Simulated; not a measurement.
# What goes wrong in a band-gap calculation: Ga2O3 (C2/m), part 2 of 2

A sound r2SCAN run on Ga2O3 (C2/m) is set beside faulty ones.

DFT, r2SCAN, plane waves, PAW.

So far. Step 2 (The sound run: r2SCAN bands): The gap is indirect, with the least direct gap 0.03 eV higher.

**5. Faulty input 3**

Contents of input.yaml:

```yaml
crystal:
  lattice:
    - [6.107, -1.51855, 0.0]
    - [6.107, 1.51855, 0.0]
    - [-1.3859888959, 0.0, 5.630008738]
  atoms:
    - { symbol: Ga, position: [0.0905, 0.0905, 0.7946] }
    - { symbol: Ga, position: [0.9095, 0.9095, 0.2054] }
    - { symbol: Ga, position: [0.65866, 0.65866, 0.31402] }
    - { symbol: Ga, position: [0.34134, 0.34134, 0.68598] }
    - { symbol: O, position: [0.1645, 0.1645, 0.1098] }
    - { symbol: O, position: [0.8355, 0.8355, 0.8902] }
    - { symbol: O, position: [0.1733, 0.1733, 0.5632] }
    - { symbol: O, position: [0.8267, 0.8267, 0.4368] }
    - { symbol: O, position: [0.4959, 0.4959, 0.2566] }
    - { symbol: O, position: [0.5041, 0.5041, 0.7434] }
kpoints:
  mp_grid: { grid: [8, 8, 4] }
  band_path:
    path:
      - [0.0, 0.0, 0.0]
      - [-0.2663944, 0.2663944, 0.0]
      - [-0.7336056, -0.2663944, 0.0]
      - [-0.5, -0.5, 0.0]
      - [-0.5, -0.5, 0.5]
      - [-0.74186107, -0.25813893, 0.5]
      - [-0.25813893, 0.25813893, 0.5]
      - [0.0, 0.0, 0.5]
      - [-0.548372214, -0.451627786, 0.5]
    npoints: 1
hamiltonian:
  xc: r2scan
scf:
  occupations: { method: fermi_dirac, width: 1.5 }
  n_extra_bands: 28
output:
  eigenvalues: true
  forces: true
  stress: true
```

Command:

```
$ dft run input.yaml --threads 3 --pin off --max-ram 92160MiB --backend cuda --events-out ev --progress --plain --runs-dir out --devices 1 --max-vram 13GiB
```

Numbers of over 12 decimals in the logs are rounded to 6 here.

What it wrote:

```text
[...]
GPUs: using 1 of 1 available (devices: 1).
[...]
GPU FFT provider: cuFFT
GPU libraries: cuBLAS 13.8.2, cuFFT 12.4.0, cuSOLVER 12.3.4
Crystal: 10 atoms, lattice volume = 104.423 Å³
Basis set: ecut = 500 eV, 2661 PW (Γ), FFT grids on a1−a2, a2, a3, exchange–correlation on 96×192×180 points (64 copies of the dense FFT grid, shifted against one another)
Bands: 72, of which v1, the nominal top of the filled ones, is band 44 counted from 1 (43 counted from 0)
Symmetry: 4 space group operations
[...]
k-points: 78 of 256
[...]
GPU buffer pool allocated for 51840 grid points (all kernels)
[...]
SCF iter   1: F=—  HF=-18580.476094 eV  |F-HF|=—  |Δ(HF+E_count)|=         —  Δρ=1.19e-2  dr2=1.11e-1  dr2_τ=3.12e-1  ethr=1.77e-3  ⟨swp⟩=6.6  Hψ=22661  notcnv=0
[...]
SCF iter  10: F=-18580.638835 eV  HF=-18580.638835 eV  |F-HF|=8.42e-8  |Δ(HF+E_count)|=   1.41e-8  Δρ=7.35e-6  dr2=9.27e-8  dr2_τ=5.37e-9  ethr=1.14e-10  ⟨swp⟩=4.9  Hψ=17964  notcnv=0
SCF 1 converged in 10 iterations: F = -18580.638835 eV  dr2 = 9.27e-8
[...]
NSCF: frozen V_eff on 9 k-points
SCF converged after 10 iterations
Free energy (F): -18580.638835 eV
[...]
Internal energy: -18570.465840 eV  (E = F + TS)
E sigma→0 (E₀):  -18575.552337 eV
Entropy (-TS):   -10.172995 eV (-1017.300 meV/atom)
Fermi energy:    11.205753 eV
[...]
--- Forces (eV/Å), atoms counted from 1 ---
  atom   1  Ga     0.37278755     0.00000000    -0.01785599
  atom   2  Ga    -0.37278755    -0.00000000     0.01785599
  atom   3  Ga     0.04568227    -0.00000000     0.15448941
  atom   4  Ga    -0.04568227     0.00000000    -0.15448941
  atom   5  O      0.18140790    -0.00000000     0.16376777
  atom   6  O     -0.18140790     0.00000000    -0.16376777
  atom   7  O      0.09825681     0.00000000    -0.23624510
  atom   8  O     -0.09825681    -0.00000000     0.23624510
  atom   9  O      0.57077130    -0.00000000     0.11378207
  atom  10  O     -0.57077130     0.00000000    -0.11378207
  max |Σ_I F_I| component: 1.39e-17 eV/Å
--- Stress (GPa, compression-positive) ---
       13.883400      -0.000000       0.250484
       -0.000000      15.160385      -0.000000
        0.250479      -0.000000      14.375062
  P = ⅓ Tr σ = 14.4729 GPa (144.729 kbar)
--- Band table (eV; the first three rows and the last of 78) ---
  k-point 0: bands = [... 40 lower, 7.0004, 7.0992, 7.2758, 7.5288, 10.7873, 14.1762, 15.1603, 15.3028, ... 24 higher]
  k-point 1: bands = [... 40 lower, 7.0180, 7.0487, 7.0810, 7.2855, 11.6715, 14.3169, 15.0141, 15.3931, ... 24 higher]
  k-point 2: bands = [... 40 lower, 6.8956, 7.0325, 7.1143, 7.2299, 13.1490, 13.2617, 15.2199, 15.7651, ... 24 higher]
  k-point 77: bands = [... 40 lower, 6.9736, 6.9935, 7.0161, 7.5319, 13.5868, 13.7146, 14.7322, 15.0334, ... 24 higher]
```

It took 20 s on 1 × NVIDIA H100 80GB HBM3 (shared by 6 runs) with 3 threads of AMD EPYC 7R13 (Zen 3), shared host; peak memory 1.1 GiB.

It printed:

- Fermi energy: 11.21 eV
- pressure: 14.47 GPa
- gap: 3.242 eV
- least direct gap: 3.258 eV

Question: What is the fault?

The run ended normally, though the input holds a fault or crude settings.

The fault: smearing of electronvolts. Such a width moves electrons across the gap and changes the density. The gap by band count reads 3.24 eV against 3.08 eV.

**6. Faulty input 4**

Edit input.yaml of step 5 so:

```diff
@@ -33,4 +33,5 @@
 scf:
-  occupations: { method: fermi_dirac, width: 1.5 }
-  n_extra_bands: 28
+  occupations: { method: fermi_dirac, width: 0.05 }
+  n_extra_bands: 7
+  max_iter: 60
 output:
@@ -39 +40,2 @@
   stress: true
+total_charge: -1
```

What it wrote:

```text
[...]
GPUs: using 1 of 1 available (devices: 1).
[...]
GPU FFT provider: cuFFT
GPU libraries: cuBLAS 13.8.2, cuFFT 12.4.0, cuSOLVER 12.3.4
Crystal: 10 atoms, lattice volume = 104.423 Å³
Basis set: ecut = 500 eV, 2661 PW (Γ), FFT grids on a1−a2, a2, a3, exchange–correlation on 96×192×180 points (64 copies of the dense FFT grid, shifted against one another)
Bands: 52, of which v1, the nominal top of the filled ones, is band 45 counted from 1 (44 counted from 0)
Symmetry: 4 space group operations
[...]
k-points: 78 of 256
[...]
GPU buffer pool allocated for 51840 grid points (all kernels)
[...]
SCF iter   1: F=—  HF=-18565.096863 eV  |F-HF|=—  |Δ(HF+E_count)|=         —  Δρ=4.07e-2  dr2=9.90e-1  dr2_τ=4.14e-1  ethr=1.77e-3  ⟨swp⟩=7.5  Hψ=15131  notcnv=0  defer=5
[...]
SCF iter  12: F=-18564.910328 eV  HF=-18564.910328 eV  |F-HF|=5.88e-9  |Δ(HF+E_count)|=   3.32e-8  Δρ=2.43e-6  dr2=1.19e-8  dr2_τ=2.87e-10  ethr=1.12e-10  ⟨swp⟩=10.1  Hψ=16350  notcnv=0
SCF 1 converged in 12 iterations: F = -18564.910328 eV  dr2 = 1.19e-8
[...]
SCF converged after 12 iterations
Free energy (F): -18564.910328 eV
[...]
Internal energy: -18564.899917 eV  (E = F + TS)
E sigma→0 (E₀):  -18564.905123 eV
Entropy (-TS):   -0.010411 eV (-1.041 meV/atom)
Fermi energy:    13.711802 eV
[...]
--- Forces (eV/Å), atoms counted from 1 ---
  atom   1  Ga     0.39728447     0.00000000     0.09850547
  atom   2  Ga    -0.39728447    -0.00000000    -0.09850547
  atom   3  Ga     0.13202801    -0.00000000     0.07460375
  atom   4  Ga    -0.13202801     0.00000000    -0.07460375
  atom   5  O      0.04199840    -0.00000000     0.19401134
  atom   6  O     -0.04199840     0.00000000    -0.19401134
  atom   7  O      0.11951751     0.00000000    -0.30811896
  atom   8  O     -0.11951751    -0.00000000     0.30811896
  atom   9  O      0.59608267    -0.00000000     0.10130393
  atom  10  O     -0.59608267     0.00000000    -0.10130393
  max |Σ_I F_I| component: 0.00e0 eV/Å
--- Stress (GPa, compression-positive) ---
       10.600233       0.000000      -0.271230
        0.000000       9.130819      -0.000000
       -0.271240      -0.000000      11.012632
  P = ⅓ Tr σ = 10.2479 GPa (102.479 kbar)
--- Band table (eV; the first three rows and the last of 78) ---
  k-point 0: bands = [... 41 lower, 7.3291, 7.5261, 7.7544, 10.7494, 14.1571, 15.0602, 15.2941, 16.2438, ... 3 higher]
  k-point 1: bands = [... 41 lower, 7.2881, 7.2927, 7.5432, 11.6797, 14.3148, 15.0376, 15.3156, 16.0710, ... 3 higher]
  k-point 2: bands = [... 41 lower, 7.2327, 7.3602, 7.4926, 13.1753, 13.2942, 15.2407, 15.7502, 16.1543, ... 3 higher]
  k-point 77: bands = [... 41 lower, 7.2078, 7.2503, 7.7824, 13.6162, 13.7228, 14.7540, 15.0668, 15.3257, ... 3 higher]
```

Run time: 13 s. Hardware: 1 × NVIDIA H100 80GB HBM3 (shared by 6 runs) with 3 threads; peak memory 1 GiB; 13 s of CPU time.

It printed:

| Property | Result |
| --- | --- |
| Fermi energy | 13.71 eV |
| pressure | 10.25 GPa |

Question: What is the fault?

The run ended normally, though the input holds a fault or crude settings.

The fault: a charged cell. The added or removed charge fills or empties states, and the cell is no longer the neutral crystal; it is another system.

**7. Results**

```
sound run                 : gap 3.08 eV
lattice typed in bohr     : converged, gap -0.01 eV
too few SCF iterations    : not converged
smearing of electronvolts : converged, gap 3.24 eV
a charged cell            : converged
```

What this shows: 2 of the 4 faulty inputs ran to the end and printed a gap: a normal exit is no proof of a sound input, and warnings, forces and pressure in the log are worth a look.

[Paths, hosts, dates, memory and timing lines, banners, echoed tables and standing remarks are left out of the program output.]

[Logs are printed without paths, hosts, clocks, repeated set-up lines and the standing remarks that a program may print on its own settings, such as how far it seeks lower states.]

[Runs of the session that timed out or met a known fault of the program may be left out.]

[Cells called generated may have been cut or substituted from an entry of the Crystallography Open Database or the Materials Project.]

[Hosts, paths, dates, database ids (printed as entryN), source tags and the programs' standing remarks are cut or masked in the printed files.]
